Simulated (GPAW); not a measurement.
# Rb2Te (Fm-3m): G0W0 on several meshes in GPAW

Aim: the GW shift of Rb2Te (Fm-3m) against the k mesh.

Method: LDA and many-body steps on it, plane waves, in GPAW 26.7.0.

### Step 1. The structure

Symmetry: Fm-3m, No. 225, cubic system. The conventional cell has a = 8.562 Å, b = 8.562 Å, c = 8.562 Å, α = 90.00°, β = 90.00°, γ = 90.00°. Nearest to Rb lie 4 Te at 3.71 Å. Nearest to Te lie 8 Rb at 3.71 Å. Farther neighbours and most contacts between anions are not listed.

Coordinates:

```cif
data_structure
_symmetry_space_group_name_H-M 'Fm-3m'
_symmetry_Int_Tables_number 225
_cell_length_a 8.5622
_cell_length_b 8.5622
_cell_length_c 8.5622
_cell_angle_alpha 90.000
_cell_angle_beta 90.000
_cell_angle_gamma 90.000
_cell_volume 627.71
loop_
_atom_site_label
_atom_site_type_symbol
_atom_site_symmetry_multiplicity
_atom_site_Wyckoff_symbol
_atom_site_fract_x
_atom_site_fract_y
_atom_site_fract_z
_atom_site_occupancy
Rb1 Rb 8 c 0.25000 0.75000 0.75000 1
Te1 Te 4 a 0.00000 0.00000 0.00000 1
```

The cell and positions are those that the Materials Project relaxed with its own functionals (PBE, PBE+U or r2SCAN), kept fixed. Spin-orbit coupling is left out unless a step names it.

### Step 2. Empty states on the mesh, 2×2×2 mesh, 538 bands

This step: GPAW 26.7.0; DFT, LDA, plane waves, PAW.

The sums over transitions need many empty states on a uniform mesh; this step solves for them.

Contents of run.py:

```python
import json
import numpy as np
from gpaw.mpi import world
from gpaw import GPAW

calc = GPAW('gs.gpw').fixed_density(kpts={'size': (2, 2, 2), 'gamma': True},
    parallel={'domain': 1, 'band': 1},
    txt='nscf.txt')
calc.diagonalize_full_hamiltonian(nbands=538)
calc.write('full.gpw', mode='all')
res = {}
kpts = calc.get_ibz_k_points()
res['kpts'] = kpts
res['eigenvalues'] = [calc.get_eigenvalues(kpt=k) for k in range(len(kpts))]
res['n_electrons'] = calc.get_number_of_electrons()

if world.rank == 0:
    with open('result.json', 'w') as f:
        json.dump(res, f, default=lambda x: x.tolist())
```

Run with:

```console
mpirun -n 3 gpaw python run.py
```

Numbers of over 12 decimals in the logs are rounded to 6 here.

The program printed:

```text
Diagonalizing LCAO Hamiltonian
Converting LCAO to pw mode
convergence criteria:
- Maximum integral of absolute [eigenst]ate change: 4e-08 eV^2 / valence electron
maximum number of iterations: 100

SCF iterations
|iter     |     time |      energy | eigst |  dens |
|iter:   1|  |             | +1.34 |       |
|iter:   2|  |             | -0.29 |       |
|iter:   3|  |             | -1.06 |       |
[...]
|iter:  14|  |             | -6.74 |       |
|iter:  15|  |             | -7.14 |       |
|iter:  16|  |             | -7.42c|       |
SCF steps: 16
  __  _  _
 | _ |_)|_||  |
 |__||  | ||/\| - 26.7.0

Input parameters:
  mode=PW(ecut=450.000000),
  convergence={'density': 1e-06, 'bands': -3},
  gpts=array([30, 30, 30]),
  kpts=MonkhorstPack(size=(2, 2, 2), gamma=True),
  maxiter=100,
  nbands=19,
  occupations=Occupations(name='fermi-dirac', width=0.001, fixmagmom=False),
  parallel={'domain': 1, 'band': 1},
  xc=XC(name='LDA')
Matrix size: 3479x3479
# Writing to full.gpw (mode='all')
  [... matrices ...]

timing:  # [seconds]
  Total: 32.508  # ━━━━━━━━━━━━━━━━━━━━━━━━━━━━━━━━━━━━━━━━━━━━━━━━━━━━━━━━━━
```

Run time: 36 s. Hardware: 3 MPI ranks of Arm Neoverse V2, shared host; peak memory 2.8 GiB; 1.8 min of CPU time.

Numbers from this step:

- gap: 1.654 eV
- k of the valence top: 0.5, 0.5, 0
- k of the conduction bottom: 0, 0, 0
- least direct gap: 1.857 eV
- k points computed: 3
- lowest point of the top converged band, above the valence top: 124.3965 eV

On this mesh the gap is 1.654 eV.

### Step 3. 2×2×2

Now the one-shot GW correction: screening in the RPA, then the self-energy of the levels asked for.

This step: G0W0 on LDA, plane waves, PAW.

Contents of run.py:

```python
import json
import numpy as np
from gpaw.mpi import world
from gpaw.response.g0w0 import G0W0

gw = G0W0('full.gpw',
    filename='gw',
    kpts=[0, 1],
    bands=(10, 14),
    ecut=39,
    nbands=86,
    integrate_gamma='WS',
    ppa=True)
gw.calculate()
res = {mode: {k: v for k, v in r.items() if k != 'sigma_eskwn'}
       for mode, r in gw.all_results.items()}

if world.rank == 0:
    with open('result.json', 'w') as f:
        json.dump(res, f, default=lambda x: x.tolist())
```

Run with:

```console
mpirun -n 4 gpaw python run.py
```

The program printed:

```text
Using integrator: PointIntegrator
FrequencyGridDescriptor(from 0.000+0.000j to 0.000+27.211j eV, 2 points)
Nonperiodic BCs:  [False False False]
Using integrator: PointIntegrator
FrequencyGridDescriptor(from 0.000+0.000j to 0.000+27.211j eV, 2 points)
Nonperiodic BCs:  [False False False]
  ___  _ _ _
 |   || | | |
 | | || | | |
 |__ ||_____|
 |___|

BZ k-points: Symmetries present (total): 48

  [... matrices ...]
8 k-points: 2 x 2 x 2 Monkhorst-Pack grid + [1/4,1/4,1/4]
3 k-points in the irreducible part of the Brillouin zone
       k-points in crystal coordinates                weights
   0:     0.00000000    0.00000000    0.00000000          1/8
   1:     0.50000000    0.50000000    0.00000000          3/8
   2:     0.50000000    0.50000000    0.50000000          4/8

Distributing spins, k-points and bands (1 x 2 x 4) over 4 processes
Number of blocks: 1

Quasi particle states:
k-points (IBZ indices): [0, 1]
Band range: (10, 14)
  [... matrices ...]
Computational parameters:
Plane wave cut-off: 39 eV
Number of bands: 86
Coulomb cutoff: None
Broadening: 0.1 eV

fxc modes: GW
Kernel: RPA
Using Godby-Needs plasmon-pole approximation:
  Fitting energy: i*E0, E0 = 1.000 Hartree
Summing all q:

Calculating screened Coulomb potential
No Coulomb truncation
FrequencyGridDescriptor(from 0.000+0.000j to 0.000+27.211j eV, 2 points)
Removing empty qpoint cache files...

Calculating chi0 body with:
    Ground state adapter containing:
    Number of spins: 1
    Number of kpoints: 8
    Number of irreducible kpoints: 3
    Number of completely occupied states: 12
    Number of partially occupied states: 12
    Occupied states memory: 4.94384765625 M / cpu

    Linear response parametrization:
    q_c: [0.0, 0.0, 0.0]
    Number of frequency points: 2
    Planewave cutoff: 39.0
    Number of bands: 86
    Number of planewaves: 89
    Broadening (eta): 1e-06
    comm.size: 4
    kncomm.size: 4
    blockcomm.size: 1

    Memory estimate of potentially large arrays:
        chi0_wGG: 0.241730 M / cpu
Integrating chi0 body.

Symmetries of q_c:
    Direct symmetries (Uq -> q): 48
    Indirect symmetries (TUq -> q): 0
In total 48 allowed symmetries.

  [... matrices ...]
3 groups of equivalent kpoints. 62.5% reduction.

Integral kind: response function
Integrating chi0 head and wings.

Symmetries of q_c:
    Direct symmetries (Uq -> q): 48
    Indirect symmetries (TUq -> q): 0
In total 48 allowed symmetries.

  [... matrices ...]
3 groups of equivalent kpoints. 62.5% reduction.

Integral kind: response function wings

Calculating chi0 body with:
    Ground state adapter containing:
    Number of spins: 1
    Number of kpoints: 8
    Number of irreducible kpoints: 3
    Number of completely occupied states: 12
    Number of partially occupied states: 12
    Occupied states memory: 4.94384765625 M / cpu

    Linear response parametrization:
[... the further q-points ...]

Results:
f:      Occupation numbers
eps:     KS-eigenvalues [eV]
vxc:     KS vxc [eV]
exx:     Exact exchange [eV]
sigma:   Self-energies [eV]
dsigma:  Self-energy derivatives
Z:       Renormalization factors
qp:      QP-energies [eV]

k-point 0 (0): (0.000, 0.000, 0.000)                GW
band       f     eps     vxc     exx   sigma  dsigma       Z      qp
                                                                   GW
  10   1.000   0.752 -11.876 -14.229   1.639  -0.251   0.800   0.181
  11   1.000   0.752 -11.876 -14.229   1.640  -0.251   0.799   0.181
  12   0.000   2.609  -7.274  -3.640  -2.786  -0.195   0.837   3.319
  13   0.000   5.209  -7.958  -3.565  -3.045  -0.207   0.828   6.325

k-point 1 (1): (0.500, 0.500, 0.000)                GW
band       f     eps     vxc     exx   sigma  dsigma       Z      qp
                                                                   GW
  10   1.000   0.955 -12.522 -14.880   1.686  -0.251   0.799   0.418
  11   1.000   0.955 -12.522 -14.880   1.686  -0.251   0.799   0.418
  12   0.000   3.801  -6.010  -2.586  -2.762  -0.192   0.839   4.356
  13   0.000   4.727  -8.097  -3.811  -3.053  -0.206   0.829   5.750
```

Run time: 6.1 s. Hardware: 4 MPI ranks; peak memory 1.3 GiB.

This step gave:

| Quantity | Value |
| --- | --- |
| G0W0 gap on the points computed | 2.901 eV |
| least direct G0W0 gap on the computed points | 3.137 eV |
| Z at the valence top | 0.7994 |
| Z at the conduction bottom | 0.8367 |
| starting gap on the mesh | 1.654 eV |
| k of the valence top | 0.5, 0.5, 0 |
| k of the conduction bottom | 0, 0, 0 |

The gap on the mesh goes from 1.65 eV to 2.90 eV, a correction of +1.25 eV.

### Step 4. Empty states on the mesh, 4×4×4 mesh, 96 bands

This step: DFT, LDA, plane waves, PAW.

Contents of run.py:

```python
import json
import numpy as np
from gpaw.mpi import world
from gpaw import GPAW

calc = GPAW('gs.gpw').fixed_density(kpts={'size': (4, 4, 4), 'gamma': True},
    nbands=112,
    convergence={'bands': 96},
    txt='nscf.txt')
calc.write('full.gpw', mode='all')
res = {}
kpts = calc.get_ibz_k_points()
res['kpts'] = kpts
res['eigenvalues'] = [calc.get_eigenvalues(kpt=k) for k in range(len(kpts))]
res['n_electrons'] = calc.get_number_of_electrons()

if world.rank == 0:
    with open('result.json', 'w') as f:
        json.dump(res, f, default=lambda x: x.tolist())
```

Run with:

```console
mpirun -n 4 gpaw python run.py
```

The program printed:

```text
Diagonalizing LCAO Hamiltonian
Converting LCAO to pw mode
convergence criteria:
- Maximum integral of absolute [eigenst]ate change: 4e-08 eV^2 / valence electron
maximum number of iterations: 100

SCF iterations
|iter     |     time |      energy | eigst |  dens |
|iter:   1|  |             | +3.95 |       |
|iter:   2|  |             | +2.65 |       |
|iter:   3|  |             | +1.48 |       |
[...]
|iter:  12|  |             | -6.95 |       |
|iter:  13|  |             | -7.29 |       |
|iter:  14|  |             | -7.84c|       |
SCF steps: 14
  __  _  _
 | _ |_)|_||  |
 |__||  | ||/\| - 26.7.0

Input parameters:
  mode=PW(ecut=450.000000),
  convergence={'bands': 96},
  gpts=array([30, 30, 30]),
  kpts=MonkhorstPack(size=(4, 4, 4), gamma=True),
  maxiter=100,
  nbands=112,
  occupations=Occupations(name='fermi-dirac', width=0.001, fixmagmom=False),
  parallel={},
  xc=XC(name='LDA')
# Writing to full.gpw (mode='all')
  [... matrices ...]

timing:  # [seconds]
  Total: 0.031  # ━━━━━━━━━━━━━━━━━━━━━━━━━━━━━━━━━━━━━━━━━━━━━━━━━━━━━━━━━━━
```

Wall time 19 s (4 MPI ranks); peak memory 0.85 GiB.

This step gave:

```
gap                                                           : 1.654 eV
k of the valence top                                          : 0.5, 0.5, 0
k of the conduction bottom                                    : 0, 0, 0
least direct gap                                              : 1.857 eV
k points computed                                             : 8
lowest point of the top converged band, above the valence top : 34.23 eV
```

On this mesh the gap is 1.654 eV.

### Step 5. 4×4×4

This step: G0W0 on LDA, plane waves, PAW.

Contents of run.py:

```python
import json
import numpy as np
from gpaw.mpi import world
from gpaw.response.g0w0 import G0W0

gw = G0W0('full.gpw',
    filename='gw',
    kpts=[0, 5],
    bands=(10, 14),
    ecut=39,
    nbands=86,
    integrate_gamma='WS',
    ppa=True)
gw.calculate()
res = {mode: {k: v for k, v in r.items() if k != 'sigma_eskwn'}
       for mode, r in gw.all_results.items()}

if world.rank == 0:
    with open('result.json', 'w') as f:
        json.dump(res, f, default=lambda x: x.tolist())
```

Run with:

```console
mpirun -n 4 gpaw python run.py
```

The program printed:

```text
Using integrator: PointIntegrator
FrequencyGridDescriptor(from 0.000+0.000j to 0.000+27.211j eV, 2 points)
Nonperiodic BCs:  [False False False]
Using integrator: PointIntegrator
FrequencyGridDescriptor(from 0.000+0.000j to 0.000+27.211j eV, 2 points)
Nonperiodic BCs:  [False False False]
  ___  _ _ _
 |   || | | |
 | | || | | |
 |__ ||_____|
 |___|

BZ k-points: Symmetries present (total): 48

  [... matrices ...]
64 k-points: 4 x 4 x 4 Monkhorst-Pack grid + [1/8,1/8,1/8]
8 k-points in the irreducible part of the Brillouin zone
       k-points in crystal coordinates                weights
   0:     0.00000000    0.00000000    0.00000000          1/64
   1:     0.25000000    0.25000000    0.00000000          6/64
   2:     0.25000000    0.25000000    0.25000000          8/64
[...]
6:     0.50000000    0.50000000    0.25000000         24/64
   7:     0.50000000    0.50000000    0.50000000          4/64

Distributing spins, k-points and bands (1 x 2 x 4) over 4 processes
Number of blocks: 1

Quasi particle states:
k-points (IBZ indices): [0, 5]
Band range: (10, 14)
  [... matrices ...]
Computational parameters:
Plane wave cut-off: 39 eV
Number of bands: 86
Coulomb cutoff: None
Broadening: 0.1 eV

fxc modes: GW
Kernel: RPA
Using Godby-Needs plasmon-pole approximation:
  Fitting energy: i*E0, E0 = 1.000 Hartree
Summing all q:

Calculating screened Coulomb potential
No Coulomb truncation
FrequencyGridDescriptor(from 0.000+0.000j to 0.000+27.211j eV, 2 points)
Removing empty qpoint cache files...

Calculating chi0 body with:
    Ground state adapter containing:
    Number of spins: 1
    Number of kpoints: 64
    Number of irreducible kpoints: 8
    Number of completely occupied states: 12
    Number of partially occupied states: 12
[...]
Number of frequency points: 2
    Planewave cutoff: 39.0
    Number of bands: 86
    Number of planewaves: 89
    Broadening (eta): 1e-06
    comm.size: 4
    kncomm.size: 4
    blockcomm.size: 1

    Memory estimate of potentially large arrays:
        chi0_wGG: 0.241730 M / cpu
Integrating chi0 body.

Symmetries of q_c:
    Direct symmetries (Uq -> q): 48
    Indirect symmetries (TUq -> q): 0
In total 48 allowed symmetries.

  [... matrices ...]
8 groups of equivalent kpoints. 87.5% reduction.

Integral kind: response function
Integrating chi0 head and wings.

Symmetries of q_c:
    Direct symmetries (Uq -> q): 48
    Indirect symmetries (TUq -> q): 0
In total 48 allowed symmetries.

  [... matrices ...]
8 groups of equivalent kpoints. 87.5% reduction.

Integral kind: response function wings

Calculating chi0 body with:
    Ground state adapter containing:
    Number of spins: 1
    Number of kpoints: 64
    Number of irreducible kpoints: 8
    Number of completely occupied states: 12
    Number of partially occupied states: 12
    Occupied states memory: 4.94384765625 M / cpu

    Linear response parametrization:
[... the further q-points ...]

Results:
f:      Occupation numbers
eps:     KS-eigenvalues [eV]
vxc:     KS vxc [eV]
exx:     Exact exchange [eV]
sigma:   Self-energies [eV]
dsigma:  Self-energy derivatives
Z:       Renormalization factors
qp:      QP-energies [eV]

k-point 0 (0): (0.000, 0.000, 0.000)                GW
band       f     eps     vxc     exx   sigma  dsigma       Z      qp
                                                                   GW
  10   1.000   0.752 -11.876 -14.085   1.542  -0.250   0.800   0.218
  11   1.000   0.752 -11.876 -14.085   1.542  -0.250   0.800   0.219
  12   0.000   2.609  -7.274  -3.958  -2.522  -0.185   0.844   3.279
[...]
k-point 1 (5): (0.500, 0.500, 0.000)                GW
band       f     eps     vxc     exx   sigma  dsigma       Z      qp
                                                                   GW
[...]
12   0.000   3.801  -6.010  -2.661  -2.658  -0.185   0.844   4.384
  13   0.000   4.727  -8.097  -3.920  -2.932  -0.198   0.834   5.766
```

Wall time 29 s (4 MPI ranks); peak memory 1.4 GiB.

Numbers from this step:

```yaml
g0w0_gap_on_the_points_computed: 2.837 eV
least_direct_g0w0_gap_on_the_computed_points: 3.061 eV
z_at_the_valence_top: 0.8006
z_at_the_conduction_bottom: 0.8436
starting_gap_on_the_mesh: 1.654 eV
k_of_the_valence_top: 0.5, 0.5, 0
k_of_the_conduction_bottom: 0, 0, 0
```

Against G0W0 in GPAW (2×2×2 mesh, 86 bands, screening to 39 eV, Godby-Needs plasmon pole), the gap moves by −0.063 eV.

### Step 6. Side by side

Times are wall times on 4 MPI ranks of Arm Neoverse V2, shared host, good to a factor of about two.

| run | mesh | bands | screening cutoff (eV) | DFT gap (eV) | gap on the mesh (eV) | direct (eV) | time |
| --- | --- | --- | --- | --- | --- | --- | --- |
| 2×2×2 | 2×2×2 | 86 | 39 | 1.654 | 2.901 | 3.137 | 6.1 s |
| 4×4×4 | 4×4×4 | 86 | 39 | 1.654 | 2.837 | 3.061 | 29 s |

### Step 7. Outcome

```json
{
  "2×2×2": "2.901 eV",
  "4×4×4": "2.837 eV",
  "known limits": "not at the basis limit; no spin-orbit coupling; coarse k mesh"
}
```

What this shows: 4×4×4: −0.063 eV against 2×2×2. Bands and cutoff are finite, so the gap is not at the basis limit. The miss can reach some tenths of an eV and take either sign; the mesh is an error of its own. These stock PAW sets were not made for GW; the filled d or f shell of Te lies in the frozen core, which bears on start and correction. In the G0W0 runs levels were corrected at 2 k points alone, so a gap called «on the mesh» is the least over those, and an edge elsewhere would be missed. The 2×2×2 mesh is coarse for this cell, which bears on the long-range parts of exchange and screening. Mesh or cutoff lie under what a gap needs, so these runs test behaviour and cost; their gaps are not to be quoted. The many-body steps are scalar-relativistic: spin-orbit coupling is not in them.

[Paths, hosts, dates, memory and timing lines, banners, echoed tables and standing remarks are left out of the program output.]

[Logs are printed without paths, hosts, clocks, repeated set-up lines and the standing remarks that a program may print on its own settings, such as how far it seeks lower states.]

[Runs of the session that timed out or met a known fault of the program may be left out.]

[Hosts, paths, dates, database ids (printed as entryN), source tags and the programs' standing remarks are cut or masked in the printed files.]
